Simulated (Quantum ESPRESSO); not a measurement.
# Dy3AlC: parallel and opposed starts

A self-consistent run ends on one state, which hangs on the start. Several orders of Dy3AlC are started in Quantum ESPRESSO and their energies compared.

Calculated with Quantum ESPRESSO 7.5; PBE with U = 6 eV on Dy f (atomic projectors); plane waves with SSSP 1.3 efficiency PBE potentials, no spin-orbit coupling.

**1. The starting structure**

The structure is cubic, space group Pm-3m (No. 221). Conventional cell: a = 4.870 Å, b = 4.870 Å, c = 4.870 Å, α = 90.00°, β = 90.00°, γ = 90.00°. Nearest to Dy lie 2 C at 2.44 Å and 8 Dy at 3.44 Å and 4 Al at 3.44 Å. Nearest to Al lie 12 Dy at 3.44 Å. Nearest to C lie 6 Dy at 2.44 Å. Farther neighbours are not listed.

The cell comes from Materials Project 2023-11-01, a database of computed structures, and need not be the stable phase.

**2. Run 1, typed as ferro +++**

The signs are those of the starting moments on the seeded atoms, the atoms that are given a moment.

Input file pw.in:

```
&CONTROL
  calculation = 'scf'
  prefix = 'pwscf'
  outdir = './tmp'
  pseudo_dir = './pseudo'
  disk_io = 'nowf'
/
&SYSTEM
  ibrav = 0
  nat = 5
  ntyp = 3
  ecutwfc = 50
  ecutrho = 400
  nbnd = 51
  occupations = 'smearing'
  smearing = 'fd'
  degauss = 0.00367493
  nspin = 2
  starting_magnetization(1) = 0.25
  starting_magnetization(2) = 0
  starting_magnetization(3) = 0
/
&ELECTRONS
  conv_thr = 1d-08
  electron_maxstep = 150
  mixing_beta = 0.3
/
ATOMIC_SPECIES
Dy    162.5000 Dy.paw.z_20.atompaw.wentzcovitch.v1.2.upf
Al     26.9815 Al.pbe-n-kjpaw_psl.1.0.0.UPF
C      12.0110 C.pbe-n-kjpaw_psl.1.0.0.UPF
CELL_PARAMETERS angstrom
   4.8703325000    0.0000000000    0.0000000000
   0.0000000000    4.8703325000    0.0000000000
   0.0000000000    0.0000000000    4.8703325000
ATOMIC_POSITIONS crystal
Dy      0.0000000000    0.5000000000    0.5000000000
Dy      0.5000000000    0.0000000000    0.5000000000
Dy      0.5000000000    0.5000000000    0.0000000000
Al      0.0000000000    0.0000000000    0.0000000000
C       0.5000000000    0.5000000000    0.5000000000
K_POINTS automatic
6 6 6 0 0 0
HUBBARD {atomic}
U Dy-4f 6.0000
```

Launch:

```bash
OMP_NUM_THREADS=1 mpirun -n 4 pw.x -nk 4 -in pw.in > pw.out
```

Output:

```text
Program PWSCF v.7.5 starts

     file Dy.paw.z_20.atompaw.wentzcovitch.v1.2.upf: wavefunction(s)  6S 0P 5D 0D 4F 0F renormalized
     file Al.pbe-n-kjpaw_psl.1.0.0.UPF: wavefunction(s)  3S 3P renormalized
     file C.pbe-n-kjpaw_psl.1.0.0.UPF: wavefunction(s)  2S 2P renormalized
     Message from routine setup:
     using ibrav=0 with symmetry is DISCOURAGED, use correct ibrav instead

     K-points division:     npool     =       4
     Subspace diagonalization in iterative solution of the eigenvalue problem:

     G-vector sticks info
     --------------------
     sticks:   dense  smooth     PW     G-vecs:    dense   smooth      PW
     Sum        2709    1353    401               105591    37385    5887

     Using Slab Decomposition

     bravais-lattice index     =            0
     lattice parameter (alat)  =       9.2036  a.u.
     unit-cell volume          =     779.6011 (a.u.)^3
     number of atoms/cell      =            5
     number of atomic types    =            3
     number of electrons       =        67.00
     number of Kohn-Sham states=           51
     kinetic-energy cutoff     =      50.0000  Ry
     charge density cutoff     =     400.0000  Ry
     scf convergence threshold =      1.0E-08
     mixing beta               =       0.3000
     number of iterations used =            8  plain     mixing
     Exchange-correlation= SLA  PW   PBX  PBC
                           (   1   4   3   4   0   0   0)
     Hubbard projectors: atomic
     Hubbard parameters of DFT+U (Dudarev formulation) in eV:
     U(Dy-4f) =  6.0000

     Internal variables: lda_plus_u =T, lda_plus_u_kind = 0

     Internal variables: orbital_resolved =F, hub_pot_fix =F, apply_U = F

     celldm(1)=   9.203595  celldm(2)=   0.000000  celldm(3)=   0.000000
     celldm(4)=   0.000000  celldm(5)=   0.000000  celldm(6)=   0.000000

     crystal axes: (cart. coord. in units of alat)
               a(1) = (   1.000000   0.000000   0.000000 )
               a(2) = (   0.000000   1.000000   0.000000 )
               a(3) = (   0.000000   0.000000   1.000000 )

     reciprocal axes: (cart. coord. in units 2 pi/alat)
               b(1) = (  1.000000  0.000000  0.000000 )
               b(2) = (  0.000000  1.000000  0.000000 )
               b(3) = (  0.000000  0.000000  1.000000 )

     PseudoPot. # 1 for Dy read from file:
     Dy.paw.z_20.atompaw.wentzcovitch.v1.2.upf
     Pseudo is Projector augmented-wave + core cor, Zval = 20.0
     Generated using ATOMPAW code
     Shape of augmentation charge: BESSEL
     Using radial grid of 1112 points,  8 beta functions with:
                l(1) =   0
                l(2) =   0
                l(3) =   1
                l(4) =   1
                l(5) =   2
                l(6) =   2
                l(7) =   3
                l(8) =   3
     Q(r) pseudized with 0 coefficients

     PseudoPot. # 2 for Al read from file:
     Al.pbe-n-kjpaw_psl.1.0.0.UPF
     Pseudo is Projector augmented-wave + core cor, Zval =  3.0
     Generated using "atomic" code by A. Dal Corso  v.5.1
     Shape of augmentation charge: PSQ
     Using radial grid of 1135 points,  6 beta functions with:
                l(1) =   0
                l(2) =   0
                l(3) =   1
                l(4) =   1
                l(5) =   2
                l(6) =   2
     Q(r) pseudized with 0 coefficients

     PseudoPot. # 3 for C  read from file:
     C.pbe-n-kjpaw_psl.1.0.0.UPF
     Pseudo is Projector augmented-wave + core cor, Zval =  4.0
     Generated using "atomic" code by A. Dal Corso  v.5.1
     Shape of augmentation charge: PSQ
     Using radial grid of 1073 points,  4 beta functions with:
                l(1) =   0
                l(2) =   0
                l(3) =   1
                l(4) =   1
     Q(r) pseudized with 0 coefficients

     atomic species   valence    mass     pseudopotential
     Dy               20.00   162.50000     Dy( 1.00)
     Al                3.00    26.98150     Al( 1.00)
     C                 4.00    12.01100     C ( 1.00)

     Starting magnetic structure
     atomic species   magnetization
     Dy              0.250
     Al              0.000
     C               0.000

     48 Sym. Ops., with inversion, found

   Cartesian axes

     site n.     atom                  positions (alat units)
         1        Dy     tau(   1) = (   0.0000000   0.5000000   0.5000000  )
         2        Dy     tau(   2) = (   0.5000000   0.0000000   0.5000000  )
         3        Dy     tau(   3) = (   0.5000000   0.5000000   0.0000000  )
         4        Al     tau(   4) = (   0.0000000   0.0000000   0.0000000  )
         5        C      tau(   5) = (   0.5000000   0.5000000   0.5000000  )

     number of k points=    20  Fermi-Dirac smearing, width (Ry)=  0.0037
                       cart. coord. in units 2pi/alat
        k(    1) = (   0.0000000   0.0000000   0.0000000), wk =   0.0046296
        k(    2) = (   0.0000000   0.0000000   0.1666667), wk =   0.0277778
        k(    3) = (   0.0000000   0.0000000   0.3333333), wk =   0.0277778
        k(    4) = (   0.0000000   0.0000000  -0.5000000), wk =   0.0138889
        k(    5) = (   0.0000000   0.1666667   0.1666667), wk =   0.0555556
        [... 15 further k-points ...]

     Dense  grid:   105591 G-vectors     FFT dimensions: (  60,  60,  60)

     Smooth grid:    37385 G-vectors     FFT dimensions: (  45,  45,  45)

     Check: negative core charge=   -0.000001
     Generating pointlists ...
     new r_m :   0.2063 (alat units)  1.8982 (a.u.) for type    1
     new r_m :   0.2917 (alat units)  2.6845 (a.u.) for type    2
     new r_m :   0.2063 (alat units)  1.8982 (a.u.) for type    3

     Initial potential from superposition of free atoms

     starting charge      66.9862, renormalised to      67.0000

     STARTING HUBBARD OCCUPATIONS:

     =================== HUBBARD OCCUPATIONS ===================
     ------------------------ ATOM    1 ------------------------
     Tr[ns(  1)] (up, down, total) =   7.00000  2.00000  9.00000
     Atomic magnetic moment for atom   1 =   5.00000
     [... lines left out ...]
     ------------------------ ATOM    2 ------------------------
     Tr[ns(  2)] (up, down, total) =   7.00000  2.00000  9.00000
     Atomic magnetic moment for atom   2 =   5.00000
     [... lines left out ...]
     ------------------------ ATOM    3 ------------------------
     Tr[ns(  3)] (up, down, total) =   7.00000  2.00000  9.00000
     Atomic magnetic moment for atom   3 =   5.00000
     [... lines left out ...]
     Number of occupied Hubbard levels =   27.0000

     Atomic wfc used for Hubbard projectors are NOT orthogonalized

     Starting wfcs are  104 randomized atomic wfcs
     Checking if some PAW data can be deallocated...

     Self-consistent Calculation

     iteration #  1     ecut=    50.00 Ry     beta= 0.30
     Davidson diagonalization with overlap
     ethr =  1.00E-02,  avg # of iterations =  2.2

     =================== HUBBARD OCCUPATIONS ===================
     ------------------------ ATOM    1 ------------------------
     Tr[ns(  1)] (up, down, total) =   7.01011  2.40951  9.41963
     Atomic magnetic moment for atom   1 =   4.60060
     [... lines left out ...]
     ------------------------ ATOM    2 ------------------------
     Tr[ns(  2)] (up, down, total) =   7.01011  2.40951  9.41963
     Atomic magnetic moment for atom   2 =   4.60060
     [... lines left out ...]
     ------------------------ ATOM    3 ------------------------
     Tr[ns(  3)] (up, down, total) =   7.01011  2.40951  9.41963
     Atomic magnetic moment for atom   3 =   4.60060
     [... lines left out ...]
     Number of occupied Hubbard levels =   28.2589

     total energy              =   -2388.30725160 Ry
     estimated scf accuracy    <       1.88195626 Ry

     total magnetization       =    15.52 Bohr mag/cell
     absolute magnetization    =    15.63 Bohr mag/cell

     iteration #  2     ecut=    50.00 Ry     beta= 0.30
     Davidson diagonalization with overlap
     ethr =  2.81E-03,  avg # of iterations =  2.1

     total energy              =   -2388.93711211 Ry
     estimated scf accuracy    <       0.76897884 Ry

     total magnetization       =    15.90 Bohr mag/cell
     absolute magnetization    =    16.05 Bohr mag/cell

     iteration #  3     ecut=    50.00 Ry     beta= 0.30
     Davidson diagonalization with overlap
     ethr =  1.15E-03,  avg # of iterations =  1.2

     total energy              =   -2388.97605542 Ry
     estimated scf accuracy    <       0.54229009 Ry

     total magnetization       =    15.06 Bohr mag/cell
     absolute magnetization    =    15.06 Bohr mag/cell

     [... further iterations left out ...]

     iteration # 24     ecut=    50.00 Ry     beta= 0.30
     Davidson diagonalization with overlap
     ethr =  1.36E-09,  avg # of iterations =  3.4

     total energy              =   -2389.17094862 Ry
     estimated scf accuracy    <       0.00000015 Ry

     total magnetization       =    15.20 Bohr mag/cell
     absolute magnetization    =    15.25 Bohr mag/cell

     iteration # 25     ecut=    50.00 Ry     beta= 0.30
     Davidson diagonalization with overlap
     ethr =  2.19E-10,  avg # of iterations =  4.5

     total energy              =   -2389.17094870 Ry
     estimated scf accuracy    <       0.00000013 Ry

     total magnetization       =    15.20 Bohr mag/cell
     absolute magnetization    =    15.25 Bohr mag/cell

     iteration # 26     ecut=    50.00 Ry     beta= 0.30
     Davidson diagonalization with overlap
     ethr =  1.92E-10,  avg # of iterations =  1.1

     total energy              =   -2389.17094871 Ry
     estimated scf accuracy    <       0.00000005 Ry

     total magnetization       =    15.20 Bohr mag/cell
     absolute magnetization    =    15.25 Bohr mag/cell

     iteration # 27     ecut=    50.00 Ry     beta= 0.30
     Davidson diagonalization with overlap
     ethr =  6.74E-11,  avg # of iterations =  2.1

     Magnetic moment per site  (integrated on atomic sphere of radius R)
     atom   1 (R=0.206)  charge= 16.4612  magn=  4.8988
     atom   2 (R=0.206)  charge= 16.4612  magn=  4.8988
     atom   3 (R=0.206)  charge= 16.4612  magn=  4.8988
     atom   4 (R=0.292)  charge=  2.4970  magn= -0.0212
     atom   5 (R=0.206)  charge=  3.9536  magn=  0.1227

     End of self-consistent calculation

     =================== HUBBARD OCCUPATIONS ===================
     ------------------------ ATOM    1 ------------------------
     Tr[ns(  1)] (up, down, total) =   7.00864  2.14516  9.15380
     Atomic magnetic moment for atom   1 =   4.86348
     [... lines left out ...]
     ------------------------ ATOM    2 ------------------------
     Tr[ns(  2)] (up, down, total) =   7.00864  2.14516  9.15380
     Atomic magnetic moment for atom   2 =   4.86348
     [... lines left out ...]
     ------------------------ ATOM    3 ------------------------
     Tr[ns(  3)] (up, down, total) =   7.00864  2.14516  9.15380
     Atomic magnetic moment for atom   3 =   4.86348
     [... lines left out ...]
     Number of occupied Hubbard levels =   27.4614

     [... lines left out ...]
     the Fermi energy is    11.6962 ev

!    total energy              =   -2389.17094872 Ry
     total all-electron energy =     -2893.077828 Ry
     estimated scf accuracy    <          4.5E-09 Ry
     smearing contrib. (-TS)   =      -0.00791581 Ry
     internal energy E=F+TS    =   -2389.16303291 Ry

     The total energy is F=E-TS. E is the sum of the following terms:
     one-electron contribution =    -573.56711171 Ry
     hartree contribution      =     314.59462310 Ry
     xc contribution           =     -91.15506837 Ry
     ewald contribution        =    -559.42738188 Ry
     Hubbard energy            =       0.33319062 Ry
     one-center paw contrib.   =   -1479.94128468 Ry

     total magnetization       =    15.20 Bohr mag/cell
     absolute magnetization    =    15.25 Bohr mag/cell

     convergence has been achieved in  27 iterations

=------------------------------------------------------------------------------=
   JOB DONE.
=------------------------------------------------------------------------------=
```

The job ended after 2.3 min (4 MPI ranks of Intel Xeon 6975P-C (Granite Rapids), shared host; peak memory 1.7 GiB).

Spin moment in the atom's sphere by atom:

```tsv
atom	spin moment in the atom's sphere (μB)
Dy1	4.90
Dy2	4.90
Dy3	4.90
Al4	-0.02
C5	0.12
```

Read from the output:

* smearing term TS: 0.1077 eV
* magnetization: 15.2 μB
* absolute magnetization: 15.25 μB
* final state: ferromagnetic

Spin density in the ac plane at fractional y = 0.500, with atoms of Dy and C within 0.2 Å of it.

Ten even steps from '0' (0.0 e/Å³) to '9' (7.1 e/Å³), each cell a mean:
```
00000267300000
00000011000000
00000000000000
00000000000000
20000000000001
73000000000015
94000000000017
52000000000003
00000000000000
00000000000000
00000000000000
00000023100000
00000289500000
```
Columns run along a (4.9 Å), rows up along c (4.9 Å). Atoms in or near the plane, at fractional coordinates: Dy at (0.00, 0.50), Dy at (0.50, 0.00), C at (0.50, 0.50).

Valence density in the ac plane at fractional y = 0.500, with atoms of Dy and C within 0.2 Å of it. It is the smooth field of the valence electrons, not physical close to the nuclei.

Ten even steps from '0' (0 e/Å³) to '9' (16 e/Å³), each cell a mean:
```
00000268410000
00000023100000
00000000000000
00000000000000
21000000000002
74100000000026
96100000000038
53000000000014
10000000000000
00000000000000
00000001000000
00000145200000
00000389510000
```
Columns run along a (4.9 Å), rows up along c (4.9 Å). Atoms in or near the plane, at fractional coordinates: Dy at (0.00, 0.50), Dy at (0.50, 0.00), C at (0.50, 0.50).

(Part 1 of 2 ends here.)

[Logs and program files are shortened in this print: banners, set-up blocks, solver, clock and traceback lines can be left out without a mark of their own.]

[Logs are printed without paths, hosts, clocks, repeated set-up lines and the standing remarks that a program may print on its own settings, such as how far it seeks lower states.]

[Hosts, paths, dates, database ids (printed as entryN), source tags and the programs' standing remarks are cut or masked in the printed files.]

[Where a cell is said to come from a database of computed structures, the database is the Materials Project.]
